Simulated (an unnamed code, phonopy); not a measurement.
# AgBr: static energy against volume, fitted and tested on a withheld row

The database entry behind the starting cell differs from later determinations by our own check (about 0.6 % short of the room-temperature cell), so it need not match the best structure at ambient conditions.

System: AgBr, 1 Ag and 1 Br in the cell, space group Fm-3m. From the study “AgBr (Fm-3m): phonons against volume”.

Method: DFT LDA, scalar-relativistic, plane waves, PAW (unnamed code). Settings shared by all rows: cutoff 420 eV.

Results; the value marked ? is withheld:

```tsv
volume (Å³/atom)	static energy (meV/atom)
21.109	4.13
21.436	?
21.762	0.00
22.088	0.94
22.415	3.64
22.85	9.70
```

**Question.** Fit the rows given and predict the static energy at volume = 21.436 Å³/atom.

**Law.** Energy against volume follows the Birch–Murnaghan form, which is a polynomial in the Eulerian strain: second order (which fixes B′ at 4), a parabola in t = (V/22.088)^(−2/3) − 1. In symbols, E = c0 + c1 t + c2 t², with static energy in meV/atom.

**Fit.** Least squares on 5 rows gives c0 = 0.93061, c1 = -183.483 and c2 = 9368.41.

```tsv
volume (Å³/atom)	t	computed	fit	computed − fit
21.109	0.030685	4.13	4.121	0.009
21.762	0.0099621	0.00	0.032	-0.032
22.088	0	0.94	0.931	0.009
22.415	-0.0097494	3.64	3.610	0.030
22.85	-0.022357	9.70	9.716	-0.016
```

The slope vanishes at t = 0.009793, so the minimum lies at V = 22.088 × (1 + t)^(−3/2) = 21.77 Å³/atom. There B = V d²E/dV² = (4/9)(1 + t)² (d²E/dt²) / V = 62.5 GPa.

**Prediction.** At volume = 21.436 Å³/atom, t = 0.020176, so the law predicts 1.042 meV/atom. The computed value is 1.00 meV/atom, 0.042 below the prediction. The row lies between fitted rows, so this is an interpolation. The miss is 1.9 times the rms residual of the fit, 0.022.

Measured cost of this study's runs, whether or not they are used above (unnamed code, LDA, AgBr, 2 atoms, cutoff 420 eV), all on 4 threads of Arm Neoverse V1, shared host:

| run | k-mesh | q-mesh | runs | wall time |
| --- | --- | --- | --- | --- |
| SCF | 6×6×6 | – | 1 | 0.94 s |
| cell relaxation | 10×10×10 | – | 1 | 3.4 s |
| cell relaxation | 12×12×12 | – | 1 | 3.2 s |
| DFPT phonons | 12×12×12 | 4×4×4 | 6 | 5.1 to 5.3 min each |
| SCF | 12×12×12 | – | 5 | 0.85 to 1.1 s each |

[Logs are printed without paths, hosts, clocks, repeated set-up lines and the standing remarks that a program may print on its own settings, such as how far it seeks lower states.]

[Hosts, paths, dates, database ids (printed as entryN), source tags and the programs' standing remarks are cut or masked in the printed files.]

[A step with changed settings may run another functional than the one named; its input shows which.]
